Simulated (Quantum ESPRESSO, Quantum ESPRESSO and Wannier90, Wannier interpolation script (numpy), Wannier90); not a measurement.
# Strain and the Hall conductivities of Nb

How sensitive is the Hall response of Nb to the lattice?

Calculated with Quantum ESPRESSO and Wannier90; PBE, plane waves, spinors with spin–orbit coupling; Wannier interpolation.

The database entry behind the starting cell differs from later determinations by our own check (about 0.8 % long, hydrogen-cycled sample), so it need not match the best structure at ambient conditions.

## 1. Starting point

Symmetry: Im-3m, No. 229, cubic system. The conventional cell has a = 3.328 Å, b = 3.328 Å, c = 3.328 Å, α = 90.00°, β = 90.00°, γ = 90.00°. Nb has 8 Nb at 2.88 Å nearest.

The cell is taken from the Crystallography Open Database. 

## 2. The state with spin–orbit coupling, Quantum ESPRESSO

A spin Hall current needs spin–orbit coupling here, so the states are spinors from the start. The run fixes the density and the energy scale for the windows of the Wannier step.

The input, scf.in:

```
&control
  calculation = 'scf', prefix = 'w', outdir = './tmp', pseudo_dir = './pseudo'
/
&system
  ibrav = 0, nat = 1, ntyp = 1
  ecutwfc = 70
  occupations = 'smearing', smearing = 'fd', degauss = 0.003675
  nbnd = 29
  noncolin = .true., lspinorb = .true.
/
&electrons
  conv_thr = 1e-09, mixing_beta = 0.4, mixing_mode = 'plain', electron_maxstep = 100
/
CELL_PARAMETERS angstrom
 -1.66395000 1.66395000 1.66395000
 1.66395000 -1.66395000 1.66395000
 1.66395000 1.66395000 -1.66395000
ATOMIC_SPECIES
 Nb 1.0 Nb.upf
ATOMIC_POSITIONS crystal
 Nb 0.00000000 0.00000000 0.00000000
K_POINTS automatic
 9 9 9 0 0 0
```

Launch:

```sh
> OMP_NUM_THREADS=1 mpirun -n 8 pw.x -nk 8 -in scf.in > scf.out
```

What it wrote:

```text
[excerpt: banner, timings and solver notes left out]
Program PWSCF v.7.5 starts
     bravais-lattice index     =            0
     lattice parameter (alat)  =       5.4463  a.u.
     unit-cell volume          =     124.3591 (a.u.)^3
     number of atoms/cell      =            1
     number of atomic types    =            1
     number of electrons       =        13.00
     number of Kohn-Sham states=           29
[...]
Called by electrons:
     Called by c_bands:
     Called by *egterg:
     Called by h_psi:
                                        0.00s GPU  (     170 calls)
     General routines
     Parallel routines
=------------------------------------------------------------------------------=
   JOB DONE.
=------------------------------------------------------------------------------=
=------------------------------------------------------------------------------=
   JOB DONE.
=------------------------------------------------------------------------------=
[key lines of the parts left out:]
!    total energy              =    -124.57226050 Ry
the Fermi energy is    17.5265 ev
convergence has been achieved in   8 iterations
```

It took 5.8 s on 8 MPI ranks of Arm Neoverse V1, shared host; 46 s of CPU time.

Numbers from this step:

- Fermi energy: 17.53 eV

The run, held to time reversal, converged; its Fermi energy lies at 17.53 eV on this program's zero.

## 3. Non-self-consistent run

This interface needs every point of a uniform mesh, without symmetry, and many empty states for the outer window.

The input, nscf.in:

```
&control
  calculation = 'nscf', prefix = 'w', outdir = './tmp', pseudo_dir = './pseudo', verbosity = 'low'
/
&system
  ibrav = 0, nat = 1, ntyp = 1
  ecutwfc = 70
  occupations = 'smearing', smearing = 'fd', degauss = 0.003675
  nbnd = 46
  noncolin = .true., lspinorb = .true.
  nosym = .true., noinv = .true.
/
&electrons
  conv_thr = 1e-09, mixing_beta = 0.4, mixing_mode = 'plain', electron_maxstep = 100, diago_full_acc = .true.
/
CELL_PARAMETERS angstrom
 -1.66395000 1.66395000 1.66395000
 1.66395000 -1.66395000 1.66395000
 1.66395000 1.66395000 -1.66395000
ATOMIC_SPECIES
 Nb 1.0 Nb.upf
ATOMIC_POSITIONS crystal
 Nb 0.00000000 0.00000000 0.00000000
K_POINTS crystal
216
 0.0000000000 0.0000000000 0.0000000000 0.00462963
 0.0000000000 0.0000000000 0.1666666667 0.00462963
 0.0000000000 0.0000000000 0.3333333333 0.00462963
 ... (the rest of the uniform mesh)
```

Launch:

```sh
> OMP_NUM_THREADS=1 mpirun -n 8 pw.x -nk 8 -in nscf.in > nscf.out
```

What it wrote:

```text
[excerpt: banner, timings and solver notes left out]
[banner, memory and clock lines left out]
     bravais-lattice index     =            0
     lattice parameter (alat)  =       5.4463  a.u.
     unit-cell volume          =     124.3591 (a.u.)^3
     number of atoms/cell      =            1
     number of atomic types    =            1
     number of electrons       =        13.00
     number of Kohn-Sham states=           46
     kinetic-energy cutoff     =      70.0000  Ry
     charge density cutoff     =     280.0000  Ry
[...]
Dense  grid:     9909 G-vectors     FFT dimensions: (  30,  30,  30)
     The potential is recalculated from file :
     ./tmp/w.save/charge-density
     Starting wfcs are   20 randomized atomic wfcs +   26 random wfcs
     Band Structure Calculation
     End of band structure calculation
     Number of k-points >= 100: set verbosity='high' to print the bands.
     the Fermi energy is    17.5909 ev
     (compare with:    17.5265 eV, computed in scf)
     XML data file, pseudopotentials, collected wavefunctions
                                        0.00s GPU  (     957 calls)
                                        0.00s GPU  (     957 calls)
```

It took 40 s on 8 MPI ranks.

## 4. Overlaps, projections and spin matrices

Overlaps between neighbouring points give spreads and the position operator; the spin matrices serve the spin current.

The input, pw2wan.in:

```
&inputpp
  outdir = './tmp', prefix = 'w', seedname = 'w'
  write_mmn = .true., write_amn = .true., write_spn = .true., spn_formatted = .true.
/
```

Launch:

```sh
> OMP_NUM_THREADS=1 mpirun -n 8 pw2wannier90.x -in pw2wan.in > pw2wannier90.out
```

What it wrote:

```text
[excerpt: banner, timings and solver notes left out]
[banner, memory and clock lines left out]
     Reading nscf_save data
     ./tmp/w.save/
     IMPORTANT: XC functional enforced from input :
     Exchange-correlation= PBE
                           (   1   4   3   4   0   0   0)
     Any further DFT definition will be discarded
     Please, verify this is what you really want
     Reading collected, re-writing distributed wavefunctions
      Spin CASE ( non-collinear )
  Wannier mode is: standalone
  -----------------
  *** Reading nnkp
  -----------------
[...]
0.000000    0.000000    0.000000  1  1  1    1.000000
[... cut ...]
  *** Compute  A projections
  Number of local k points =      216
  AMN calculated
  ---------------
  *** Compute  M
  ---------------
  Number of local k points =      216
  MMN calculated
  ------------------
  *** Compute  Spin
  ------------------
  Number of local k points =      216
  SPIN calculated
  *** Orbital terms are not computed
  *** SHC terms are not computed
  ----------------
  *** Write bands
  ----------------
  *** Plot info is not printed
  *** Parity info is not printed
  ------------
  *** Stop pp
  ------------
     Internal routines:
     Internal routines:
```

Run time: 18 s. Hardware: 8 MPI ranks; 2.4 min of CPU time.

## 5. Wannier90

Wannier90 first disentangles the subspace, then fixes the gauge.

The input, w.win:

```
num_wann = 18
num_bands = 38
exclude_bands = 1-8
dis_win_max = 55.27
dis_froz_max = 20.53
dis_num_iter = 200
dis_conv_tol = 1e-7
dis_mix_ratio = 0.8
num_iter = 200
conv_tol = 1e-6
conv_window = 4
num_print_cycles = 50
guiding_centres = true
spinors = true
spn_formatted = true
write_u_matrices = true
begin projections
f=0.000000,0.000000,0.000000:s;p;d
end projections
begin unit_cell_cart
ang
 -1.66395000 1.66395000 1.66395000
 1.66395000 -1.66395000 1.66395000
 1.66395000 1.66395000 -1.66395000
end unit_cell_cart
begin atoms_frac
Nb 0.00000000 0.00000000 0.00000000
end atoms_frac
mp_grid = 6 6 6
begin kpoints
 0.0000000000 0.0000000000 0.0000000000
 0.0000000000 0.0000000000 0.1666666667
 0.0000000000 0.0000000000 0.3333333333
 ... (the rest of the uniform mesh)
end kpoints
```

Launch:

```sh
> OMP_NUM_THREADS=1 mpirun -n 8 wannier90.x w > wannier90.out
```

What it wrote:

```text
[excerpt: banners, tables of k-points and intermediate centres left out]
                                    SYSTEM
                                    ------
                              Lattice Vectors (Ang)
                    a_1    -1.663950   1.663950   1.663950
                    a_2     1.663950  -1.663950   1.663950
                    a_3     1.663950   1.663950  -1.663950
                   Unit Cell Volume:      18.42811  (Ang^3)
                        Reciprocal-Space Vectors (Ang^-1)
                    b_1     0.000000   1.888033   1.888033
[...]
 All done: wannier90 exiting
```

Read from the output:

```
gauge-invariant spread : 18.29 Å²
diagonal spread        : 0.004406 Å²
off-diagonal spread    : 3.348 Å²
total spread           : 21.64 Å²
```

Interpolated by postw90 (geninterp) along a path through the zone, the model misses the run's bands near the Fermi energy by 15 meV r.m.s. (73 meV at most).

## 6. Berry-phase sums

Now the model is summed over the zone. Several meshes show the convergence; the finer ones use the symmetry of the state to skip equivalent points.

A script takes Wannier90's subspace and gauge as they are, with no iterations of its own, and reads the exact spin matrices. Pairs of states closer than 0.02 eV are damped in the spin and orbital sums (the key broadening serves the optics alone). Meshes are rounded to multiples of the Wannier mesh, and the results are averaged over the point group, which imposes its zeros and equalities. 

The input, berry.in:

```
seed = w
model = wannier90
reduce_mesh = true
fermi_energy = 17.52648
temperature = 300
threads = 8
electrons = 5
meshes = 42 42 42  90 90 90  132 132 132
outer_window = 11.46 55.27
frozen_window = 11.46 20.53
broadening = 0.05
```

Launch:

```sh
> python berry.py berry.in
```

What it wrote:

```text
Wannier interpolation of Berry-phase quantities

 bands 38, functions 18, k-points 216 (6 6 6), neighbours 12
 states in the outer window: 30 to 36; frozen: 4 to 10
 subspace: Omega_I = 18.2896 A^2 [...]; least singular value of the projections 4.42e-02; [...]; share on the trial orbitals 0.9693
 total spread 21.6417 A^2
   n      centre (A)                     spread (A^2)
   1   -0.8862    0.0001    0.0002     1.2817
   2   -0.0004    0.0000   -0.8862     1.2817
   3   -0.0001    0.0001   -0.8862     1.2817
   4    0.0004    0.0001    0.8862     1.2817
   5    0.8862    0.0000   -0.0001     1.2817
   6   -0.8862   -0.0002    0.0004     1.2817
[...]
sums are averaged over 96 operations of the point group (48 with time reversal)
 Fermi level of the model for 5 electrons at 300 K: 17.5190 eV (-8 meV from the typed one)
 model ready after 3 s

 anomalous Hall conductivity at the Fermi level (S/cm)
   mesh            T = 0: yz          zx          xy    |  T: yz          zx          xy       seconds   points summed
   42   42   42          0.0         0.0         0.0  |         0.0         0.0         0.0       6.0     74088
   90   90   90          0.0         0.0         0.0  |         0.0         0.0         0.0       2.3     25920
  132  132  132          0.0         0.0         0.0  |         0.0         0.0         0.0       5.8     70848
 mesh 42 42 42: spin Hall z:xy x:yz y:zx     -71.4     -71.4     -71.4; orbital    4351.3    4351.3    4351.3; Nernst   0.000   0.000   0.000
 mesh 90 90 90: spin Hall z:xy x:yz y:zx     -70.7     -70.7     -70.7; orbital    4349.0    4349.0    4349.0; Nernst   0.000   0.000   0.000
 mesh 132 132 132: spin Hall z:xy x:yz y:zx     -71.0     -71.0     -71.0; orbital    4349.8    4349.8    4349.8; Nernst   0.000   0.000   0.000
 largest part removed by the averaging on the shifted mesh 42 42 42 (noise of model and mesh): ahc 0, shc 2, ohc 19

 at the Fermi level, T = 300 K: states below 5.000, density of states 1.541 /eV a cell
[...]
plasma energies xx yy zz (eV):    8.868    8.868    8.868
[...]
spin Hall conductivity ((hbar/e) S/cm); rows current, columns field
   x         0.0        0.0        0.0
             0.0        0.0      -71.0
             0.0       71.0        0.0
   y         0.0        0.0       71.0
             0.0        0.0        0.0
           -71.0        0.0        0.0
   z         0.0      -71.0        0.0
            71.0        0.0        0.0
             0.0        0.0        0.0
 orbital (atom-centred) Hall conductivity ((hbar/e) S/cm); rows current, columns field
   x         0.0        0.0        0.0
             0.0        0.0     4349.8
             0.0    -4349.8        0.0
   y         0.0        0.0    -4349.8
             0.0        0.0        0.0
          4349.8        0.0        0.0
   z         0.0     4349.8        0.0
         -4349.8        0.0        0.0
             0.0        0.0        0.0
[...]
done after 18 s
```

It took 18 s on 8 threads; peak memory 0.33 GiB; 2 min of CPU time.

The model follows the run's bands within 1.5 eV of the Fermi energy to 15 meV r.m.s. and 73 meV at worst, inside the 50 and 400 meV that were set as limits.

On the meshes from coarse to fine the spin Hall component z:xy at 300 K reads -71, -71 and -71 (hbar/e) S/cm. The last step changes it by under 1 %, so at the Fermi energy the sum has settled for this model.

T = 300 K, mesh [132, 132, 132]. The spin Hall conductivity, z:xy = x:yz = y:zx by shift of the Fermi energy, zero at the neutral filling:

| shift of the Fermi energy (eV) | spin Hall conductivity, z:xy = x:yz = y:zx ((hbar/e) S/cm) |
| --- | --- |
| -1.50 | 456 |
| -1.35 | 97.7 |
| -1.20 | -54.9 |
| -1.05 | -175 |
| -0.95 | -260 |
| -0.80 | -365 |
| -0.65 | -307 |
| -0.50 | -596 |
| -0.35 | -209 |
| -0.20 | -90.2 |
| -0.05 | -68.4 |
| 0.00 | -71 |
| 0.05 | -79.3 |
| 0.20 | -169 |
| 0.35 | -289 |
| 0.50 | -372 |
| 0.65 | -365 |
| 0.80 | -333 |
| 0.95 | -314 |
| 1.05 | -305 |
| 1.20 | -285 |
| 1.35 | -270 |
| 1.50 | -260 |

## 7. The state with spin–orbit coupling, Quantum ESPRESSO

The cell is changed (axial strain -0.040, counted from the unstrained cell), and the chain is run anew.

The cell differs from the one that the last finished run ended in (α 109.5 → 107.9°, β 109.5 → 107.9°, γ 109.5 → 112.7°; other edges change by under 0.2 %).

scf.in: that of step 2 with these lines changed.

```diff
@@ -14,5 +14,5 @@
 CELL_PARAMETERS angstrom
- -1.66395000 1.66395000 1.66395000
- 1.66395000 -1.66395000 1.66395000
- 1.66395000 1.66395000 -1.66395000
+ -1.69826186 1.69826186 1.59739200
+ 1.69826186 -1.69826186 1.59739200
+ 1.69826186 1.69826186 -1.59739200
 ATOMIC_SPECIES
```

Launch:

```sh
> OMP_NUM_THREADS=1 mpirun -n 8 pw.x -nk 8 -in scf.in > scf.out
```

What it wrote:

```text
[excerpt: banner, timings and solver notes left out]
[banner, memory and clock lines left out]
     bravais-lattice index     =            0
     lattice parameter (alat)  =       5.4508  a.u.
     unit-cell volume          =     124.3591 (a.u.)^3
     number of atoms/cell      =            1
     number of atomic types    =            1
     number of electrons       =        13.00
     number of Kohn-Sham states=           29
[...]
The total energy is F=E-TS. E is the sum of the following terms:
     one-electron contribution =     -15.84897313 Ry
     hartree contribution      =      15.19247588 Ry
     xc contribution           =     -26.12508132 Ry
     ewald contribution        =     -97.78844152 Ry
     convergence has been achieved in   8 iterations
     XML data file, charge density, pseudopotentials, collected wavefunctions
                                        0.00s GPU  (     339 calls)
                                        0.00s GPU  (     339 calls)
[key lines of the parts left out:]
!    total energy              =    -124.57088147 Ry
the Fermi energy is    17.5814 ev
```

It took 11 s on 8 MPI ranks; 85 s of CPU time.

Read from the output:

```
Fermi energy : 17.58 eV
```

The run, held to time reversal, converged; its Fermi energy lies at 17.58 eV on this program's zero.

## 8. Subspace and localisation

Wannier90 is run for this member, with up to 200 localisation steps.

w.win: that of step 5 with these lines changed.

```diff
@@ -3,4 +3,4 @@
 exclude_bands = 1-8
-dis_win_max = 55.27
-dis_froz_max = 20.53
+dis_win_max = 55.14
+dis_froz_max = 20.58
 dis_num_iter = 200
@@ -21,5 +21,5 @@
 ang
- -1.66395000 1.66395000 1.66395000
- 1.66395000 -1.66395000 1.66395000
- 1.66395000 1.66395000 -1.66395000
+ -1.69826186 1.69826186 1.59739200
+ 1.69826186 -1.69826186 1.59739200
+ 1.69826186 1.69826186 -1.59739200
 end unit_cell_cart
```

Launch:

```sh
> OMP_NUM_THREADS=1 mpirun -n 8 wannier90.x w > wannier90.out
```

What it wrote:

```text
[excerpt: banners, tables of k-points and intermediate centres left out]
                                    SYSTEM
                                    ------
                              Lattice Vectors (Ang)
                    a_1    -1.698262   1.698262   1.597392
                    a_2     1.698262  -1.698262   1.597392
                    a_3     1.698262   1.698262  -1.597392
                   Unit Cell Volume:      18.42811  (Ang^3)
                        Reciprocal-Space Vectors (Ang^-1)
                    b_1    -0.000000   1.849887   1.966701
[...]
 All done: wannier90 exiting
```

Wannier90's subspace iteration was stopped at its cap, which is common practice; the check of the interpolation is the first test of the model.

This step gave:

| Item | Value |
| --- | --- |
| gauge-invariant spread | 18.38 Å² |
| diagonal spread | 0.004072 Å² |
| off-diagonal spread | 3.487 Å² |
| total spread | 21.87 Å² |

Interpolated by postw90 (geninterp) along a path through the zone, the model misses the run's bands near the Fermi energy by 8.7 meV r.m.s. (36 meV at most).

(Continued in part 2 of 2.)

[Logs and program files are shortened in this print: banners, set-up blocks, solver, clock and traceback lines can be left out without a mark of their own.]

[Logs are printed without paths, hosts, clocks, repeated set-up lines and the standing remarks that a program may print on its own settings, such as how far it seeks lower states.]

[Hosts, paths, dates, database ids (printed as entryN), source tags and the programs' standing remarks are cut or masked in the printed files.]

[Where a cell is said to come from a database of computed structures, the database is the Materials Project.]

[Lattice constants of own cells that a recipe calls measured were typed without a cited source.]
